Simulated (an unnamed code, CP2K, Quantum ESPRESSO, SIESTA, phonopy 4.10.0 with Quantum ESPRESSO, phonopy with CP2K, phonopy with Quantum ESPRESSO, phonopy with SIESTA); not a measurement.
# ZrB2 (P6/mmm): phonons from several programs

How far do programs and bases agree on the phonons of ZrB2 (P6/mmm)?

Calculated with Quantum ESPRESSO 7.5; DFT LDA, plane waves, GBRV ultrasoft pseudopotentials (first level).

### Step 1. The starting structure

Symmetry: P6/mmm, No. 191, hexagonal system. The conventional cell has a = 3.170 Å, b = 3.170 Å, c = 3.533 Å, α = 90.00°, β = 90.00°, γ = 120.00°. Nearest to Zr lie 12 B at 2.54 Å. B has 3 B at 1.83 Å and 6 Zr at 2.54 Å nearest. Farther neighbours are not listed.

As a file:

```cif
data_structure
_symmetry_space_group_name_H-M 'P 1'
_symmetry_Int_Tables_number 1
_cell_length_a 3.1700
_cell_length_b 3.1700
_cell_length_c 3.5330
_cell_angle_alpha 90.000
_cell_angle_beta 90.000
_cell_angle_gamma 120.000
_cell_volume 30.75
loop_
_atom_site_label
_atom_site_type_symbol
_atom_site_fract_x
_atom_site_fract_y
_atom_site_fract_z
_atom_site_occupancy
Zr1 Zr 0.00000 0.00000 0.00000 1
B2 B 0.33333 0.66667 0.50000 1
B3 B 0.66667 0.33333 0.50000 1
```

### Step 2. A first look

A cheap run with smearing and empty bands tells whether the crystal has a gap, which sets the smearing width and the k meshes later on.

This step: DFT LDA, scalar-relativistic, plane waves, PAW; PAW set soft_1 (unnamed code).

File input.yaml:

```yaml
crystal:
  lattice:
    - [3.17, 0.0, 0.0]
    - [-1.585, 2.74530053, 0.0]
    - [0.0, 0.0, 3.533]
  atoms:
    - { symbol: Zr, position: [0.0, 0.0, 0.0] }
    - { symbol: B, position: [0.3333333333, 0.6666666667, 0.5] }
    - { symbol: B, position: [0.6666666667, 0.3333333333, 0.5] }
kpoints:
  mp_grid: { grid: [6, 6, 6] }
hamiltonian:
  xc: lda
  pseudopotentials: { kind: paw, paw: { folder: soft_1 }, xc_functional: pbe }
scf:
  occupations: { method: gaussian, width: 0.1 }
output:
  forces: true
  stress: true
  eigenvalues: true
```

Launch:

```console
> dft run input.yaml --threads 4 --pin off --max-ram 17408MiB --backend cpu --events-out ev --progress --plain --runs-dir out
```

Numbers of over 12 decimals in the logs are rounded to 6 here.

Log:

```text
Engine: dft, aarch64-unknown-linux-gnu
Pseudopotentials: kind: paw
Pseudopotential: Zr, paw, valence charge 12, recommended cutoff 420 eV (normal), soft_1/Zr.paw
Pseudopotential: B, paw, valence charge 3, recommended cutoff 420 eV (normal), soft_1/B.paw
Functional definition: SPW92
  exchange = slater_x
  correlation = pw_c
Crystal: 3 atoms, lattice volume = 30.746 Å³
Basis set: ecut = 420 eV, 575 PW (Γ)
Bands: 13, of which v1, the nominal top of the filled ones, is band 9 counted from 1 (8 counted from 0)
Symmetry: 24 space group operations
Space group: P6/mmm (ITA 191), of the structure as read, at distance tolerance 3.1e-5 Å
k-points: 28 of 216
Non-local potential: Zr, projectors of the file, l = 0: 3, l = 1: 2, l = 2: 2, l = 3: 1
Non-local potential: B, projectors of the file, l = 0: 2, l = 1: 2, l = 2: 1
PAW form: soft (Blöchl's): semilocal exchange-correlation on the pseudo side does not see the compensation charge
[...]
E_core_change = 0.462069  (= ΣΔE_core)
  E_smearing   = -0.005123  (= −TS)
  E_closure    = 0.000000  (closes the sum)
  Σ components = -4380.212743   (vs F -4380.212743, Δ=0.00e0)
--- Forces (eV/Å), atoms counted from 1 ---
  atom   1  Zr    -0.00000000     0.00000000     0.00000000
  atom   2  B      0.00000000     0.00000000     0.00000000
  atom   3  B      0.00000000     0.00000000     0.00000000
  max |Σ_I F_I| component: 3.94e-31 eV/Å
--- Stress (GPa, compression-positive) ---
       -8.113585       0.000000       0.000000
        0.000000      -8.113585       0.000000
        0.000000       0.000000      -9.388826
  P = ⅓ Tr σ = -8.5387 GPa (-85.387 kbar)
--- Band table (eV; the first three rows and the last of 28) ---
  k-point 0: bands = [... 5 lower, 12.8680, 12.8680, 12.9031, 13.1859, 18.8614, 18.8614, 19.6433, 19.6433]
  k-point 1: bands = [... 5 lower, 11.2531, 13.1266, 13.1266, 14.7215, 17.4901, 17.4901, 18.8672, 18.8672]
  k-point 2: bands = [... 5 lower, 9.4967, 13.8505, 13.8505, 16.2393, 16.2393, 16.3637, 17.3036, 17.3036]
  k-point 27: bands = [... 5 lower, 6.8601, 10.6021, 12.8570, 12.8570, 19.5358, 21.5383, 21.5383, 22.0527]
[key lines of the parts left out:]
SCF converged after 7 iterations
Free energy (F): -4380.212743 eV
Fermi energy:    15.110951 eV
```

The job ended after 0.95 s (4 threads of Arm Neoverse V1, shared host; peak memory 0.27 GiB; 1.6 s of CPU time).

Worked out from the results:

```yaml
pressure: -8.539 GPa
volume_per_atom: 10.25 Å³
gap_on_the_k_mesh: 0 eV
```

No gap opens on this mesh, so smearing is kept; the start stands at -8.5 GPa.

### Step 3. Relaxing the cell, Quantum ESPRESSO LDA

A level has its own equilibrium cell, which is sought here; levels that aren't relaxed below take the first one's cell. Plane waves with GBRV ultrasoft potentials: the basis doesn't move with the atoms and converges with the cutoff.

This step: DFT LDA, plane waves, GBRV ultrasoft pseudopotentials (Quantum ESPRESSO 7.5).

File relax.py:

```python
import os
import numpy as np
from ase.io import read, write
from ase.calculators.espresso import Espresso, EspressoProfile
from ase.constraints import FixSymmetry
from ase.optimize import BFGS
from ase.filters import FrechetCellFilter

def calculator(label):
    return Espresso(profile=EspressoProfile(command='mpirun -n 4 pw.x -nk 4', pseudo_dir=os.path.abspath('pseudo')), directory=label,
                    pseudopotentials={'Zr': 'Zr.upf', 'B': 'B.upf'}, kpts=(16, 16, 12),
                    input_data=dict(ecutwfc=54.0, ecutrho=324.0, occupations='smearing', smearing='fd', degauss=0.00735, conv_thr=1e-10,
                                    mixing_beta=0.7, electron_maxstep=200, tprnfor=True, tstress=True))

atoms = read('POSCAR')
atoms.set_constraint(FixSymmetry(atoms, symprec=1e-3))
atoms.calc = calculator('relax')
opt = BFGS(FrechetCellFilter(atoms), trajectory='relax.traj')
if not opt.run(fmax=0.002, steps=80):
    raise RuntimeError('relaxation not converged')
print('cell', atoms.cell.cellpar().round(4), 'volume per atom', round(atoms.get_volume() / len(atoms), 4))
```

File POSCAR:

```
Zr B 
 1.0000000000000000
     3.1699999999999999    0.0000000000000000    0.0000000000000000
    -1.5850000000000000    2.7453005300000002    0.0000000000000000
     0.0000000000000000    0.0000000000000000    3.5329999999999999
 Zr  B  
   1   2
Direct
  0.0000000000000000  0.0000000000000000  0.0000000000000000
  0.3333333333000000  0.6666666667000001  0.5000000000000000
  0.6666666667000000  0.3333333333000000  0.5000000000000000
```

Launch:

```console
> python relax.py
```

Log:

```text
[clock times left out]
Step          Energy          fmax
BFGS:    0    -1527.936806        0.547840
BFGS:    1    -1527.947946        0.426073
BFGS:    2    -1527.964862        0.026483
BFGS:    3    -1527.964911        0.020710
BFGS:    4    -1527.964924        0.020186
BFGS:    5    -1527.964954        0.009180
BFGS:    6    -1527.964955        0.002408
BFGS:    7    -1527.964953        0.000273
cell [  3.1348   3.1348   3.4885  90.      90.     120.    ] volume per atom 9.8965
```

The steps of the relaxation:

```csv
step,energy less that of the first step (eV),volume (Å³)
1,0.0000,30.75
2,-0.0111,30.51
3,-0.0281,29.66
4,-0.0281,29.69
5,-0.0281,29.70
6,-0.0281,29.70
7,-0.0281,29.69
8,-0.0281,29.69
```

```csv
"conventional cell, symmetrised",before,after,change
a (Å),3.170,3.135,-1.1 %
b (Å),3.170,3.135,-1.1 %
c (Å),3.533,3.489,-1.3 %
volume (Å³/atom),10.25,9.90,-3.4 %
```

Final coordinates:

```xyz
3
Lattice="3.1348 0.0000 0.0000 -1.5674 2.7148 0.0000 0.0000 0.0000 3.4885" Properties=species:S:1:pos:R:3 pbc="T T T"
Zr    0.0000    0.0000    0.0000
B     0.0000    1.8099    1.7443
B     1.5674    0.9049    1.7443
```

Numbers from this step:

```
volume per atom : 9.897 Å³
```

The cutoff is raised for this step, since the stress converges more slowly than the forces and a low one would shrink the cell.

### Step 4. Displaced cells, Quantum ESPRESSO LDA (own cell)

Moving one atom of a 2×2×2 supercell by 0.02 Å and reading all forces gives a row of force constants; symmetry keeps the number of cells small.

File forces.py:

```python
import os
import numpy as np
from ase.io import read, write
from ase.calculators.espresso import Espresso, EspressoProfile
from glob import glob

def calculator(label):
    return Espresso(profile=EspressoProfile(command='mpirun -n 4 pw.x -nk 4', pseudo_dir=os.path.abspath('pseudo')), directory=label,
                    pseudopotentials={'Zr': 'Zr.upf', 'B': 'B.upf'}, kpts=(7, 7, 5),
                    input_data=dict(ecutwfc=40.0, ecutrho=240.0, occupations='smearing', smearing='fd', degauss=0.00735, conv_thr=1e-10,
                                    mixing_beta=0.7, electron_maxstep=200, tprnfor=True, tstress=False))

forces = []
for name in sorted(glob('POSCAR-*')):
    atoms = read(name, format='vasp')
    atoms.calc = calculator(name.replace('POSCAR', 'disp'))
    forces.append(atoms.get_forces())
    print(name, 'energy', round(atoms.get_potential_energy(), 6), 'eV  largest force', round(float(abs(forces[-1]).max()), 5), 'eV/A', flush=True)
np.save('forces.npy', np.array(forces))
```

File POSCAR:

```
Zr B 
 1.0000000000000000
     3.1348364236089177    0.0000000000000000    0.0000000000000000
    -1.5674182118044588    2.7148479795540785    0.0000000000000000
     0.0000000000000000    0.0000000000000000    3.4885393999999996
 Zr  B  
   1   2
Direct
  0.0000000000000000  0.0000000000000000  0.0000000000000000
  0.3333333333333334  0.6666666666666667  0.5000000000000000
  0.6666666666666666  0.3333333333333334  0.5000000000000000
```

File displace.py:

```python
import phonopy
from phonopy.interface.calculator import read_crystal_structure, write_supercells_with_displacements

cell, info = read_crystal_structure('POSCAR', interface_mode='vasp')
ph = phonopy.Phonopy(cell, supercell_matrix=[2, 2, 2], primitive_matrix='P')
ph.generate_displacements(distance=0.02)
write_supercells_with_displacements('vasp', ph.supercell, ph.supercells_with_displacements)
ph.save('phonopy_disp.yaml')
print(len(ph.supercells_with_displacements), 'displaced supercells of', len(ph.supercell), 'atoms')
```

Launch:

```console
> python displace.py
> python forces.py
```

Log:

```text
POSCAR-001 energy -12223.680656 eV  largest force 0.29983 eV/A
POSCAR-002 energy -12223.681885 eV  largest force 0.23841 eV/A
```

The largest force components lie between 0.24 and 0.30 eV/Å. The forces are taken at 40 Ry, well under the cutoff of the relaxation, so they carry a larger basis error.

### Step 5. Force constants by phonopy, Quantum ESPRESSO LDA (own cell)

Forces over shifts give the constants, symmetry fills in the rest, and the drift of the forces is removed so that the acoustic modes vanish at Γ. Only wavevectors that fit the supercell are exact.

File phonons.py:

```python
import numpy as np
import phonopy

ph = phonopy.load('phonopy_disp.yaml', produce_fc=False, is_nac=False)
f = np.load('forces.npy')
ph.forces = f - f.mean(axis=1, keepdims=True)
ph.produce_force_constants()
ph.symmetrize_force_constants()
ph.run_mesh([2, 2, 2], is_gamma_center=True)
for q, w, x in zip(ph.mesh.qpoints, ph.mesh.weights, ph.mesh.frequencies):
    print('q', np.round(q, 4), 'weight', w, 'THz', np.round(x, 3))
ph.run_mesh([15, 15, 15], is_gamma_center=True)
ph.run_thermal_properties(temperatures=[100, 300], cutoff_frequency=0.05)
for t, F, S, C in zip(*ph.thermal_properties.thermal_properties):
    print(f'T {t:.0f} K  F {F:.3f} kJ/mol  S {S:.3f} J/K/mol  Cv {C:.3f} J/K/mol')
```

Launch:

```console
> python phonons.py
```

Log:

```text
q [0. 0. 0.] weight 1 THz [ 0.     0.     0.    14.02  14.02  14.656 17.352 23.896 23.896]
q [-0.5  0.   0. ] weight 3 THz [ 7.022  7.249  9.011 15.773 16.324 16.536 21.539 21.611 22.255]
q [ 0.   0.  -0.5] weight 1 THz [ 6.565  6.565  7.451 12.571 12.571 15.362 19.062 24.05  24.05 ]
q [-0.5  0.  -0.5] weight 3 THz [ 7.025  7.759  8.132 15.664 16.693 18.335 20.69  21.995 22.377]
T 100 K  F 26.718 kJ/mol  S 4.375 J/K/mol  Cv 11.265 J/K/mol
T 300 K  F 22.948 kJ/mol  S 34.602 J/K/mol  Cv 47.195 J/K/mol
```

Numbers from this step:

```
share of modes beyond 3i cm⁻¹ on the dense interpolated mesh       : 0
lowest frequency on the path                                       : 0 cm⁻¹
highest optical zone-centre mode (no LO-TO term)                   : 797.1 cm⁻¹
lowest optical zone-centre mode                                    : 467.6 cm⁻¹
lowest mode on the q mesh (acoustic ones at the zone centre apart) : 219.0 cm⁻¹
```

No LO-TO term; unit eigenvectors of the mass-weighted matrix. The modes at Γ (shares of kinetic energy by element, %):

```csv
mode,frequency (cm⁻¹),Zr %,B %
1,0.0,81,19
2,0.0,81,19
3,0.0,81,19
4,467.6,19,81
5,467.6,19,81
6,488.9,19,81
7,578.8,0,100
8,797.1,0,100
9,797.1,0,100
```

Displacements in mode 5 (467.6 cm⁻¹), the largest set to 1:
```
Zr1  0.00 -0.24  0.00
B2   0.00  1.00  0.00
B3   0.00  1.00  0.00
```

Displacements in mode 8 (797.1 cm⁻¹), the largest set to 1:
```
Zr1  0.00  0.00  0.00
B2   0.20  1.00  0.00
B3  -0.20 -1.00  0.00
```

Frequencies (cm⁻¹) at each irreducible wavevector; negative means imaginary. Frequencies by wavevector:

```csv
q (fractions),star,mode 1,mode 2,mode 3,mode 4,mode 5,mode 6,mode 7,mode 8,mode 9
0 0 0,1,0,0,0,467.6,467.6,488.9,578.8,797.1,797.1
-0.5 0 0,3,234.2,241.8,300.6,526.1,544.5,551.6,718.5,720.9,742.3
0 0 -0.5,1,219,219,248.6,419.3,419.3,512.4,635.9,802.2,802.2
-0.5 0 -0.5,3,234.3,258.8,271.2,522.5,556.8,611.6,690.2,733.7,746.4
```

Phonopy, no LO-TO term. The phonon branches at the labelled points (cm⁻¹):

```csv
point,branch 1,branch 2,branch 3,branch 4,branch 5,branch 6,branch 7,branch 8,branch 9
Γ,0,0,0,468,468,489,579,797,797
halfway,176,177,239,487,511,565,570,763,794
M,234,242,301,526,544,552,718,721,742
halfway,247,249,294,546,552,567,705,722,734
K,253,276,276,550,550,628,689,689,741
halfway,195,199,256,506,517,568,583,760,786
Γ,0,0,0,468,468,489,579,797,797
halfway,145,145,177,447,447,500,608,800,800
A,219,219,248,419,419,512,636,802,802
halfway,237,240,246,466,530,540,628,779,792
L,234,259,271,522,557,612,690,734,746
halfway,235,264,272,561,565,604,690,714,746
H,235,271,271,585,585,620,683,683,744
halfway,236,246,252,490,536,561,625,774,784
A,219,219,248,419,419,512,636,802,802
jump to L,234,259,271,522,557,612,690,734,746
halfway,239,247,286,524,551,582,706,732,738
M,234,242,301,526,544,552,718,721,742
jump to H,235,271,271,585,585,620,683,683,744
halfway,244,273,273,568,568,624,686,686,742
K,253,276,276,550,550,628,689,689,741
```

The phonon branches as a text plot (rows in cm⁻¹):

```
    785 |******        ****************          *****
    752 |   ** ** ********             **********     ***********
    719 |     *****  *                   ***          * ****
    685 |          ***                  *******       **    *****
    652 |     *       *           *            *     *
    618 |    *     **  *       *** ********* ******** *     *****
    585 |****     *  ** *******       *     ***        **   **
    552 |   **************           *******   ***    ******  ***
    518 |  ******      ***      ****** ****       **********
    485 |****            *******    * *          **
    451 |                   *****  ***             **
    418 |                        ***                **
    384 |
    351 |
    318 |
    284 |    ***********                ********      ***********
    251 |   *  ******** *        ********************************
    217 |    ***       * *      *****              ***
    184 |  **           **     **
    150 | *               *    *
    117 |  *              **  *
     84 | *                *  *
     50 |*                   *
     17 |*                  *
         Γ      M   K       Γ     A      L   H      A|L   M|H   K
```

Phonopy on the run's constants, 21x21x17 mesh, Gaussian sigma 6.0 cm-1. Table of phonon density of states by wavenumber; read off at these points; values in 1/cm⁻¹/cell:

```csv
wavenumber (cm⁻¹),B,Zr
0.0,8.9e-6,2.0e-5
25.0,5.7e-6,1.7e-5
50.0,4.3e-5,1.9e-4
75.0,1.1e-4,5.2e-4
100.0,1.9e-4,9.7e-4
125.0,2.4e-4,0.00143
150.0,3.5e-4,0.00250
175.0,4.9e-4,0.00455
200.0,6.3e-4,0.00906
225.0,8.2e-4,0.0288
234.8,9.0e-4,0.0506
250.0,2.9e-4,0.0346
275.0,3.1e-4,0.0249
300.0,2.5e-5,0.00358
325.0,0,0
350.0,0,0
375.0,0,0
400.0,3.8e-7,0
425.0,0.00102,2.5e-5
450.0,0.00381,2.5e-4
475.0,0.00844,7.2e-4
500.0,0.0134,8.9e-4
525.0,0.0257,7.2e-4
550.0,0.0314,4.4e-4
554.2,0.0316,4.1e-4
575.0,0.0235,1.3e-4
600.0,0.0194,7.4e-5
625.0,0.0125,4.0e-5
650.0,0.0054,3.0e-5
675.0,0.00824,4.0e-5
687.2,0.00944,5.0e-5
700.0,0.00730,3.6e-5
725.0,0.0106,4.1e-5
745.8,0.0327,1.2e-4
750.0,0.0301,1.0e-4
775.0,0.0204,3.5e-5
793.7,0.0247,2.0e-5
800.0,0.0178,1.0e-5
825.0,3.4e-6,0
```

The lowest mode on the 2×2×2 mesh, acoustic ones at Γ apart, lies at 219 cm⁻¹.

### Step 6. The level's own cell, SIESTA LDA SZP

A level has its own equilibrium cell, which is sought here; levels that aren't relaxed below take the first one's cell. Strictly confined atomic orbitals (SZP) keep the basis small; forces then carry an error of the basis and a ripple from the real-space grid.

This step: DFT LDA, numerical atomic orbitals (SZP), PseudoDojo norm-conserving pseudopotentials converted to PSML (SIESTA 5.4.2).

File relax.py:

```python
import os
import numpy as np
from ase.io import read, write
from ase.units import Rydberg
from ase.calculators.siesta import Siesta
from ase.calculators.siesta.parameters import Species
from ase.constraints import FixSymmetry
from ase.optimize import BFGS
from ase.filters import FrechetCellFilter

def calculator(label):
    return Siesta(label='siesta', directory=label, command='mpirun -n 4 siesta < PREFIX.fdf > PREFIX.out', xc='PW92', basis_set='SZP',
                  energy_shift=0.005 * Rydberg, mesh_cutoff=800 * Rydberg, spin='non-polarized', pseudo_path=os.path.abspath('pseudo'), symlink_pseudos=True,
                  species=[Species(symbol=e, basis_set='SZP', pseudopotential=e + '.psml') for e in ['Zr', 'B']],
                  fdf_arguments={'kgrid.MonkhorstPack': ['16 0 0 0.0', '0 16 0 0.0', '0 0 12 0.0'], 'SCF.DM.Tolerance': 1e-6, 'MaxSCFIterations': 200, 'SCF.MustConverge': True,
                                 'ElectronicTemperature': '0.1 eV', 'SCF.Mixer.Weight': 0.2, 'SCF.Mixer.History': 8, 'Diag.ParallelOverK': True,
                                 'Grid.CellSampling': ['0.5 0.5 0.0', '0.5 0.0 0.5', '0.0 0.5 0.5']})

atoms = read('POSCAR')
atoms.set_constraint(FixSymmetry(atoms, symprec=1e-3))
atoms.calc = calculator('relax')
opt = BFGS(FrechetCellFilter(atoms), trajectory='relax.traj')
if not opt.run(fmax=0.002, steps=80):
    raise RuntimeError('relaxation not converged')
print('cell', atoms.cell.cellpar().round(4), 'volume per atom', round(atoms.get_volume() / len(atoms), 4))
```

POSCAR is that of step 4.

Launch:

```console
> python relax.py
```

Log:

```text
[clock times left out]
Step          Energy          fmax
BFGS:    0    -1542.256599        0.429794
BFGS:    1    -1542.261410        0.338479
BFGS:    2    -1542.269270        0.105989
BFGS:    3    -1542.269452        0.099124
BFGS:    4    -1542.269982        0.037744
BFGS:    5    -1542.270055        0.009729
BFGS:    6    -1542.270064        0.001291
cell [  3.1692   3.1692   3.4784  90.      90.     120.    ] volume per atom 10.0849
```

Step by step:

```csv
step,energy less that of the first step (eV),largest force (eV/Å),volume (Å³)
1,0.0000,0.0002,29.69
2,-0.0048,0.0001,29.83
3,-0.0127,0.0003,30.30
4,-0.0129,0.0003,30.31
5,-0.0134,0.0002,30.30
6,-0.0135,0.0002,30.27
7,-0.0135,0.0002,30.25
```

```csv
"conventional cell, symmetrised",before,after,change
a (Å),3.135,3.169,+1.1 %
b (Å),3.135,3.169,+1.1 %
c (Å),3.489,3.478,-0.3 %
volume (Å³/atom),9.90,10.08,+1.9 %
```

Final coordinates:

```cif
data_structure
_symmetry_space_group_name_H-M 'P 1'
_symmetry_Int_Tables_number 1
_cell_length_a 3.1692
_cell_length_b 3.1692
_cell_length_c 3.4784
_cell_angle_alpha 90.000
_cell_angle_beta 90.000
_cell_angle_gamma 120.000
_cell_volume 30.25
loop_
_atom_site_label
_atom_site_type_symbol
_atom_site_fract_x
_atom_site_fract_y
_atom_site_fract_z
_atom_site_occupancy
Zr1 Zr 0.00000 0.00000 0.00000 1
B2 B 0.33333 0.66667 0.50000 1
B3 B 0.66667 0.33333 0.50000 1
```

Numbers from this step:

| Property | Result |
| --- | --- |
| volume per atom | 10.08 Å³ |

Its volume is 1.9 % above that of the first level.

(Part 1 of 3 ends here.)

[Host names and launcher messages were left out of these logs when they were recorded.]

[Logs are printed without paths, hosts, clocks, repeated set-up lines and the standing remarks that a program may print on its own settings, such as how far it seeks lower states.]

[Hosts, paths, dates, database ids (printed as entryN), source tags and the programs' standing remarks are cut or masked in the printed files.]
